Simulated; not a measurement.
Records of electronic-structure calculations.

```json
{"subject": "Lattice dynamics of NaWO3 (Pm-3m)", "lattice_ang": [[3.8754, 3.8754, 0.0], [3.8754, 0.0, 3.8754], [3.8754, 0.0, -3.8754]], "atoms": [["Na", 0.0, 0.0, 0.0], ["Na", 0.0, 0.5, 0.5], ["W", 0.5, 0.25, 0.75], ["W", 0.5, 0.75, 0.25], ["O", 0.5, 0.0, 0.0], ["O", 0.5, 0.5, 0.5], ["O", 0.5, 0.0, 0.5], ["O", 0.5, 0.5, 0.0], ["O", 0.0, 0.5, 0.0], ["O", 0.0, 0.0, 0.5]], "method": "DFT PBEsol, scalar-relativistic, plane waves, PAW; PAW set soft_1", "program": "unnamed code", "settings_of_one_run": "cutoff 420 eV, 12×12×12 k-mesh, 2×2×2 q-mesh, Methfessel-Paxton occupations, smearing width 0.2 eV, PAW set soft 1", "cost": "4 runs, 25 min in all on 4 threads of Intel Xeon 6975P-C (Granite Rapids), shared host (the runs of this entry)", "notes": "The database entry behind the starting cell is an old determination (1949). The program’s warnings: eigensolver not converged and vibrations at or below zero. The runs keep the cell of 10 atoms of a magnetic order that was tried, a multiple of the chemical cell, so that Γ here also holds zone-boundary modes of the chemical cell. Magnetic starts were tried first and their moments did not last, so the runs shown are non-magnetic; if the real compound is magnetic, its cell and modes can differ much. With no gap, or one that is small against the smearing, the frequencies hang on the k mesh and the smearing, most of all near Kohn anomalies. Spin-orbit coupling is left out, which can matter for the heavy elements here. The PAW files were made for PBE and serve the other functionals too. A phonon run warned that its eigensolver left some bands unconverged in a pass. These are harmonic frequencies at zero temperature: anharmonic shifts, linewidths and thermal expansion are left out.", "results": {"space_group_after_relaxation_within_0p01_a": "Pm-3m", "volume_per_atom": "11.6 Å³", "electronic_character": "no gap on this mesh", "highest_optical_mode_at_the_zone_centre_no_lo_to_term": "894 cm⁻¹", "lowest_optical_zone_centre_mode": "-35.6 cm⁻¹", "lowest_mode_on_the_q_mesh_acoustic_modes_at_gamma_apart": "-58.7 cm⁻¹", "highest_frequency_on_the_path_or_at_a_solved_wavevector": "894 cm⁻¹", "imaginary_modes_on_the_2x2x2_q_mesh": "yes"}}
```

[Logs are printed without paths, hosts, clocks, repeated set-up lines and the standing remarks that a program may print on its own settings, such as how far it seeks lower states.]

[Hosts, paths, dates, database ids (printed as entryN), source tags and the programs' standing remarks are cut or masked in the printed files.]
